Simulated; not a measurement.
# Hybrid functionals on liquid (Cs,K,Rb)(I,F) at 1300 K (108 atoms)

Wanted: a ladder of functionals for liquid (Cs,K,Rb)(I,F) at 1300 K (108 atoms) at one geometry.

Method: Kohn-Sham DFT, PBE, PAW (set soft_1), plane waves.

## 1. Set-up

The cell holds 108 atoms: 22 Cs, 22 K, 10 Rb, 40 I and 14 F. Its edges and angles: a = 18.089 Å, b = 18.089 Å, c = 18.089 Å, α = 90.0°, β = 90.0°, γ = 90.0°. 108 atoms (22 Cs, 22 K, 10 Rb, 40 I, 14 F) placed at random at 2.8 g/cm³, melted at 1800 K for 10 ps at fixed volume with the Lennard-Jones and Coulomb ion parameters for SPC/E (Joung and Cheatham, J. Phys. Chem. B 112, 9020 (2008)), full charges. Snapshot at the end of a hold of 20 ps at 1300 K and fixed volume.

Before any run, some limits are plain. The network of bonds at the start is that of the classical potential that made the cell, and needn't be the one that DFT or experiment would give. The ion parameters were fitted for water, not for melts, so the starting structure of this cell may lie well off the real melt's. Only the Γ point is sampled, in a cell whose shortest periodic width is 18 Å. No spin–orbit coupling is included, so levels derived from the heavy atoms are approximate.

## 2. Plane-wave single point

This run is the reference for what follows, at a cutoff of 420 eV.

input.yaml

```yaml
crystal:
  lattice:
    - [18.0892, 0.0, 0.0]
    - [0.0, 18.0892, 0.0]
    - [0.0, 0.0, 18.0892]
  atoms:
    - { symbol: Cs, position: [0.91418, 0.29656, 0.62081] }
    - { symbol: Cs, position: [0.29901, 0.74985, 0.40166] }
    - { symbol: Cs, position: [0.3863, 0.32317, 0.83544] }
    - { symbol: Cs, position: [0.543, 0.77714, 0.70151] }
    - { symbol: Cs, position: [0.02966, 0.64906, 0.44689] }
    - { symbol: Cs, position: [0.31418, 0.14693, 0.32322] }
    - { symbol: Cs, position: [0.80188, 0.7191, 0.65414] }
    - { symbol: Cs, position: [0.95632, 0.43508, 0.97042] }
    - { symbol: Cs, position: [0.58408, 0.42545, 0.22513] }
    - { symbol: Cs, position: [0.35309, 0.11396, 0.5959] }
    - { symbol: Cs, position: [0.20462, 0.49213, 0.9751] }
    - { symbol: Cs, position: [0.79504, 0.52609, 0.14558] }
    - { symbol: Cs, position: [0.64788, 0.13027, 0.2414] }
    - { symbol: Cs, position: [0.26921, 0.53926, 0.75486] }
    - { symbol: Cs, position: [0.55995, 0.89157, 0.43387] }
    - { symbol: Cs, position: [0.44641, 0.90734, 0.91382] }
    - { symbol: Cs, position: [0.1247, 0.23135, 0.89194] }
    - { symbol: Cs, position: [0.68743, 0.68407, 0.87889] }
    - { symbol: Cs, position: [0.15555, 0.03851, 0.0773] }
    - { symbol: Cs, position: [0.94184, 0.38105, 0.32382] }
    - { symbol: Cs, position: [0.87696, 0.0031, 0.44784] }
    - { symbol: Cs, position: [0.46681, 0.523, 0.90016] }
    - { symbol: K, position: [0.66496, 0.37313, 0.47945] }
    - { symbol: K, position: [0.13189, 0.01145, 0.502] }
    - { symbol: K, position: [0.82074, 0.5441, 0.50666] }
    - { symbol: K, position: [0.98431, 0.17765, 0.36663] }
    - { symbol: K, position: [0.31013, 0.129, 0.98168] }
    - { symbol: K, position: [0.60745, 0.68527, 0.34869] }
    - { symbol: K, position: [0.16525, 0.33251, 0.6674] }
    - { symbol: K, position: [0.03675, 0.56758, 0.71887] }
    - { symbol: K, position: [0.94673, 0.79385, 0.95673] }
    - { symbol: K, position: [0.11171, 0.11032, 0.6645] }
    - { symbol: K, position: [0.90994, 0.95393, 0.23367] }
    - { symbol: K, position: [0.49775, 0.41672, 0.68598] }
    - { symbol: K, position: [0.80934, 0.71339, 0.41946] }
    - { symbol: K, position: [0.23651, 0.76818, 0.02666] }
    - { symbol: K, position: [0.40417, 0.32322, 0.41435] }
    - { symbol: K, position: [0.68544, 0.0052, 0.96472] }
    - { symbol: K, position: [0.39323, 0.5363, 0.4927] }
    - { symbol: K, position: [0.33859, 0.39747, 0.22975] }
    - { symbol: K, position: [0.70587, 0.25846, 0.93011] }
    - { symbol: K, position: [0.2544, 0.85405, 0.66908] }
    - { symbol: K, position: [0.07164, 0.68723, 0.18483] }
    - { symbol: K, position: [0.63269, 0.59624, 0.55882] }
    - { symbol: Rb, position: [0.09948, 0.89846, 0.78847] }
    - { symbol: Rb, position: [0.91703, 0.12832, 0.81144] }
    - { symbol: Rb, position: [0.66474, 0.81441, 0.18192] }
    - { symbol: Rb, position: [0.08688, 0.25681, 0.17471] }
    - { symbol: Rb, position: [0.3244, 0.94925, 0.18332] }
    - { symbol: Rb, position: [0.73913, 0.4845, 0.7577] }
    - { symbol: Rb, position: [0.16532, 0.36567, 0.42036] }
    - { symbol: Rb, position: [0.57885, 0.11633, 0.72743] }
    - { symbol: Rb, position: [0.40913, 0.66245, 0.13513] }
    - { symbol: Rb, position: [0.9138, 0.08842, 0.03743] }
    - { symbol: I, position: [0.85999, 0.34958, 0.82295] }
    - { symbol: I, position: [0.77813, 0.32068, 0.11283] }
    - { symbol: I, position: [0.01823, 0.41513, 0.5466] }
    - { symbol: I, position: [0.50198, 0.19336, 0.55645] }
    - { symbol: I, position: [0.15236, 0.71101, 0.77026] }
    - { symbol: I, position: [0.27559, 0.19737, 0.77987] }
    - { symbol: I, position: [0.95263, 0.97117, 0.8519] }
    - { symbol: I, position: [0.42663, 0.47702, 0.09192] }
    - { symbol: I, position: [0.93473, 0.1115, 0.58412] }
    - { symbol: I, position: [0.92849, 0.84568, 0.37821] }
    - { symbol: I, position: [0.4286, 0.92196, 0.71438] }
    - { symbol: I, position: [0.87677, 0.55118, 0.31545] }
    - { symbol: I, position: [0.19082, 0.6833, 0.54526] }
    - { symbol: I, position: [0.31144, 0.96252, 0.44746] }
    - { symbol: I, position: [0.25766, 0.91458, 0.9133] }
    - { symbol: I, position: [0.54478, 0.6042, 0.7749] }
    - { symbol: I, position: [0.8186, 0.301, 0.43023] }
    - { symbol: I, position: [0.33079, 0.65391, 0.93408] }
    - { symbol: I, position: [0.90617, 0.68454, 0.80249] }
    - { symbol: I, position: [0.70234, 0.87564, 0.55218] }
    - { symbol: I, position: [0.25071, 0.31325, 0.02182] }
    - { symbol: I, position: [0.5384, 0.47252, 0.39412] }
    - { symbol: I, position: [0.74067, 0.99607, 0.14314] }
    - { symbol: I, position: [0.18612, 0.18259, 0.51788] }
    [... 24 atom lines left out ...]
    - { symbol: F, position: [0.61302, 0.82357, 0.31604] }
    - { symbol: F, position: [0.7848, 0.10826, 0.94074] }
    - { symbol: F, position: [0.05756, 0.2225, 0.7443] }
    - { symbol: F, position: [0.70547, 0.61826, 0.44241] }
    - { symbol: F, position: [0.39479, 0.4628, 0.76731] }
    - { symbol: F, position: [0.14231, 0.95676, 0.6536] }
kpoints:
  mp_grid: { grid: [1, 1, 1] }
hamiltonian:
  xc: pbe
  pseudopotentials: { kind: paw, paw: { folder: soft_1 } }
scf:
  occupations: { method: fermi_dirac, width: 0.112 }
output:
  forces: true
  stress: true
  populations: true
  dos:
    method: { smearing: { sigma: 0.08 } }
    de: 0.1
    projected: { site_lists: { Cs: [Cs], F: [F], I: [I], K: [K], Rb: [Rb] } }
  eigenvalues: true
  write_density: true
  write_potential: true
  volumetric_format: npy
```

Run with:

```sh
> dft run input.yaml --threads 32 --pin off --max-ram 143360MiB --backend cuda --events-out ev --progress --plain --runs-dir out
```

Numbers of over 12 decimals in the logs are rounded to 6 here.

Log:

```text
band count auto-derived: 767 (N_el = 1264.0; filled up to band 632; 759 by the electrons, moments and atoms)
Engine: dft, aarch64-unknown-linux-gnu
Pseudopotentials: kind: paw
Pseudopotential: Cs, paw, valence charge 9, recommended cutoff 420 eV (normal), soft_1/Cs.paw
Pseudopotential: K, paw, valence charge 9, recommended cutoff 420 eV (normal), soft_1/K.paw
Pseudopotential: Rb, paw, valence charge 9, recommended cutoff 420 eV (normal), soft_1/Rb.paw
Pseudopotential: I, paw, valence charge 17, recommended cutoff 420 eV (normal), soft_1/I.paw
Pseudopotential: F, paw, valence charge 7, recommended cutoff 420 eV (normal), soft_1/F.paw
Functional definition: PBE
  parameter kappa = 0.804
  parameter beta = 0.066725
  exchange = pbe_x(kappa = kappa, mu = beta*pi^2/3)
  correlation = pbe_c(beta = beta)
device memory: the entry about to start is reckoned to put 12.6 GiB on a device that reports 182.5 GiB free
GPU FFT provider: cuFFT
GPU libraries: cuBLAS 13.8.1, cuFFT 12.4.0, cuSOLVER 12.3.2
GPU matrix products: emulated (plane waves: as basis.precision tells), large ones in fixed point in workspaces of 1.00 GiB
Crystal: 108 atoms, lattice volume = 5919.133 Å³
Basis set: ecut = 420 eV, 115505 PW (Γ), exchange–correlation on 250×250×250 points (8 copies of the dense FFT grid, shifted against one another)
Bands: 767, of which v1, the nominal top of the filled ones, is band 632 counted from 1 (631 counted from 0)
Symmetry: 1 space group operations
Space group: P1 (ITA 1), of the structure as read, at distance tolerance 1.8e-4 Å
k-points: 1
Non-local potential: Cs, projectors of the file, l = 0: 3, l = 1: 2, l = 2: 2, l = 3: 2
Non-local potential: K, projectors of the file, l = 0: 3, l = 1: 2, l = 2: 2
Non-local potential: Rb, projectors of the file, l = 0: 3, l = 1: 2, l = 2: 2
Non-local potential: I, projectors of the file, l = 0: 2, l = 1: 2, l = 2: 2, l = 3: 1
Non-local potential: F, projectors of the file, l = 0: 2, l = 1: 2, l = 2: 1
PAW form: soft (Blöchl's): semilocal exchange-correlation on the pseudo side does not see the compensation charge
PAW one-centre angular grid: Cs, 194 points (default); XC on 64 Gauss nodes
PAW one-centre angular grid: K, 110 points (default); XC on 64 Gauss nodes
PAW one-centre angular grid: Rb, 110 points (default); XC on 64 Gauss nodes
PAW one-centre angular grid: I, 590 points (default); XC on 64 Gauss nodes
PAW one-centre angular grid: F, 110 points (default); XC on 64 Gauss nodes
Initial density: superposition of atomic densities (chi_scale 0.1, normalization cell, long waves kept (reshape's long-wave potential 0.69 eV rms))
Initial wavefunctions: pseudopotential atomic-orbital guess
GPU buffer pool allocated for 1953125 grid points (all kernels)
GPU transforms: local potential and band sums: pruned to the plane-wave sphere, on 125×125×125
Functional: x = pbe(κ = 0.804, μ = 0.219515), c = pbe(β = 0.066725)
SCF iter   1: F=—  HF=-503543.146803 eV  |F-HF|=—  |Δ(HF+E_count)|=         —  Δρ=2.14e-1  dr2=6.31e3  ethr=3.10e-3  ⟨swp⟩=13.0  Hψ=4467  notcnv=0
preconditioner: auto → LDOS  [metal: Δε(μ)=0.014 eV  Ē_g=4.431 eV  σ=0.112 eV  W_gap=0.03  n_scr=924 (ndim 8)  ℏωp=8.7 eV  f_vac=0.171  D(μ)=96.89/eV (n_scr^D=484)  β→1.0]
SCF iter   2: F=—  HF=-504411.268784 eV  |F-HF|=—  |Δ(HF+E_count)|=    8.68e2  Δρ=2.33e-1  dr2=1.14e4  ethr=3.10e-3  ⟨swp⟩=30.0  Hψ=12620  notcnv=0  defer=20
SCF iter   3: F=—  HF=-503813.605395 eV  |F-HF|=—  |Δ(HF+E_count)|=    5.98e2  Δρ=1.64e-1  dr2=1.73e3  ethr=3.10e-3  ⟨swp⟩=19.0  Hψ=6118  notcnv=0  defer=87
SCF iter   4: F=—  HF=-503380.303086 eV  |F-HF|=—  |Δ(HF+E_count)|=    4.33e2  Δρ=7.06e-2  dr2=3.72e2  ethr=3.10e-3  ⟨swp⟩=13.0  Hψ=2994  notcnv=0  defer=102
SCF iter   5: F=—  HF=-503305.419502 eV  |F-HF|=—  |Δ(HF+E_count)|=    7.49e1  Δρ=2.91e-2  dr2=5.41e2  ethr=3.10e-3  ⟨swp⟩=15.0  Hψ=2900  notcnv=0  defer=102
SCF iter   6: F=—  HF=-503271.210448 eV  |F-HF|=—  |Δ(HF+E_count)|=    3.42e1  Δρ=2.65e-2  dr2=8.49e1  ethr=3.10e-3  ⟨swp⟩=16.0  Hψ=5107  notcnv=0  defer=93
SCF iter   7: F=—  HF=-503255.962897 eV  |F-HF|=—  |Δ(HF+E_count)|=    1.52e1  Δρ=1.81e-2  dr2=4.69e1  ethr=3.10e-3  ⟨swp⟩=7.0  Hψ=1707  notcnv=0  defer=89
SCF iter   8: F=—  HF=-503243.741253 eV  |F-HF|=—  |Δ(HF+E_count)|=    1.22e1  Δρ=9.73e-3  dr2=1.44e1  ethr=3.10e-3  ⟨swp⟩=6.0  Hψ=1332  notcnv=0  defer=104
SCF iter   9: F=—  HF=-503240.171575 eV  |F-HF|=—  |Δ(HF+E_count)|=    3.57e0  Δρ=5.09e-3  dr2=4.22e0  ethr=1.14e-3  ⟨swp⟩=5.0  Hψ=1480  notcnv=0  defer=119
SCF iter  10: F=—  HF=-503238.991816 eV  |F-HF|=—  |Δ(HF+E_count)|=    1.18e0  Δρ=2.35e-3  dr2=9.44e-1  ethr=3.34e-4  ⟨swp⟩=10.0  Hψ=1826  notcnv=0  defer=108
SCF iter  11: F=—  HF=-503238.823292 eV  |F-HF|=—  |Δ(HF+E_count)|=   1.69e-1  Δρ=9.84e-4  dr2=3.88e-1  ethr=7.47e-5  ⟨swp⟩=6.0  Hψ=1424  notcnv=0  defer=89
SCF iter  12: F=—  HF=-503238.749396 eV  |F-HF|=—  |Δ(HF+E_count)|=   7.39e-2  Δρ=6.52e-4  dr2=1.97e-1  ethr=3.07e-5  ⟨swp⟩=5.0  Hψ=1138  notcnv=0  defer=85
SCF iter  13: F=—  HF=-503238.712277 eV  |F-HF|=—  |Δ(HF+E_count)|=   3.71e-2  Δρ=4.18e-4  dr2=1.01e-1  ethr=1.56e-5  ⟨swp⟩=4.0  Hψ=1367  notcnv=0  defer=87
SCF iter  14: F=—  HF=-503238.676967 eV  |F-HF|=—  |Δ(HF+E_count)|=   3.53e-2  Δρ=5.85e-4  dr2=1.96e-2  ethr=7.98e-6  ⟨swp⟩=5.0  Hψ=1439  notcnv=0  defer=99
SCF iter  15: F=—  HF=-503238.671574 eV  |F-HF|=—  |Δ(HF+E_count)|=   5.39e-3  Δρ=9.02e-5  dr2=8.21e-4  ethr=1.55e-6  ⟨swp⟩=4.0  Hψ=1718  notcnv=0  defer=85
SCF iter  16: F=—  HF=-503238.671516 eV  |F-HF|=—  |Δ(HF+E_count)|=   5.82e-5  Δρ=3.85e-5  dr2=8.00e-5  ethr=6.49e-8  ⟨swp⟩=4.0  Hψ=1557  notcnv=0  defer=82
SCF iter  17: F=—  HF=-503238.670754 eV  |F-HF|=—  |Δ(HF+E_count)|=   7.61e-4  Δρ=1.93e-5  dr2=1.80e-5  ethr=6.33e-9  ⟨swp⟩=4.0  Hψ=1592  notcnv=0  defer=82
SCF iter  18: F=—  HF=-503238.670753 eV  |F-HF|=—  |Δ(HF+E_count)|=   1.55e-6  Δρ=4.66e-6  dr2=1.23e-6  ethr=1.42e-9  ⟨swp⟩=4.0  Hψ=1440  notcnv=0  defer=82
SCF iter  19: F=—  HF=-503238.670753 eV  |F-HF|=—  |Δ(HF+E_count)|=   3.38e-7  Δρ=2.88e-6  dr2=3.96e-7  ethr=9.71e-11  ⟨swp⟩=4.0  Hψ=1662  notcnv=0  defer=82
SCF iter  20: F=-503238.670753 eV  HF=-503238.670753 eV  |F-HF|=8.38e-9  |Δ(HF+E_count)|=   4.79e-8  Δρ=1.06e-6  dr2=4.88e-8  ethr=7.91e-12  ⟨swp⟩=34.0  Hψ=9954  notcnv=0
SCF 1 converged in 20 iterations: F = -503238.670753 eV  dr2 = 4.88e-8
  greatest PAW one-centre occupation: 0.999 electrons in one spin orbital (limit 2), on the I atom at site 69 (counted from 0), in its partial waves of l = 2
WARN: The input density's exchange-correlation potential varies sharply where the density is thin. Do not read a vacuum level from v_tot or v_xc, or from such a field of the output density. On a cell that repeats whose density bears no net charge and no dipole along the vacuum's axis use v_es (v_loc + v_h of the components); [...]
SCF converged after 20 iterations
Free energy (F): -503238.670753 eV
Harris-Foulkes:  -503238.670753 eV  (|F-HF|=8.38e-9)
Internal energy: -503238.670691 eV  (E = F + TS)
E sigma→0 (E₀):  -503238.670722 eV
Entropy (-TS):   -0.000062 eV (-0.001 meV/atom)
Fermi energy:    2.915333 eV
--- Per-component energies (eV) ---
  E_band       = -23247.234931
  E_kinetic    = 19748.677303
  E_local      = -161503.731586  (includes V_loc(G=0)·N_el)
  E_nonlocal   = 8526.089392
  E_hartree    = 69627.470856
  E_xc         = -13600.176178
  E_vxc        = -13826.953016  (∫ρ·V_xc dr)
  E_paw        = -349017.144305  (= ΣΔE_a)
  E_vpaw       = -15446.177263  (= ΣTr[D̂ρ^β])
  E_aug_tail   = -0.090382  (compensation charges beyond the density's cutoff)
  E_ewald      = -77019.765792
  E_smearing   = -0.000062  (= −TS)
  E_closure    = -0.000000  (closes the sum)
  Σ components = -503238.670753   (vs F -503238.670753, Δ=0.00e0)
--- Forces (eV/Å), atoms counted from 1 ---
[... 108 lines of forces left out ...]
  max |Σ_I F_I| component: 3.67e-5 eV/Å
--- Stress (GPa, compression-positive) ---
        0.681049       0.086607      -0.022598
        0.086607       0.716897       0.003058
       -0.022598       0.003058       0.600193
  P = ⅓ Tr σ = 0.6660 GPa (6.660 kbar)
--- Band table (eV) ---
[... left out ...]
--- Löwdin populations: 108 sites ---
  site symbol       q [e]
[... 108 lines, one an atom, left out ...]
  spilling = 0.003288 (of n_electrons = 1264.000000)
```

Run time: 6.2 s. Hardware: 1 × NVIDIA GB200 with 32 threads of Arm Neoverse V2, shared host; peak memory 2.5 GiB; 20 s of CPU time.

That memory is the host's; the program planned up to 12.6 GiB on the GPU. Forces of this run were stored rounded, and per-atom blocks of the log weren't kept.

The program notes that the exchange-correlation potential is rough where the density is thin.

Numbers from this run:

```yaml
free_energy: -503238.6708 eV
free_energy_per_atom: -4659.6173 eV/atom
scf_cycles: 20
pressure: 0.666 GPa
r_m_s_force_component: 0.4161 eV/Å
longest_force: 1.941 eV/Å
fermi_energy: 2.915 eV
spacing_of_highest_filled_and_lowest_empty_level: 2.689 eV
spilling_of_the_projection: 0.003288
```

The r.m.s. force component of 0.42 eV/Å and the pressure of 0.67 GPa set the scale for the differences below.

(Continued in part 2 of 4.)

[Logs are printed without paths, hosts, clocks, repeated set-up lines and the standing remarks that a program may print on its own settings, such as how far it seeks lower states.]

[Hosts, paths, dates, database ids (printed as entryN), source tags and the programs' standing remarks are cut or masked in the printed files.]
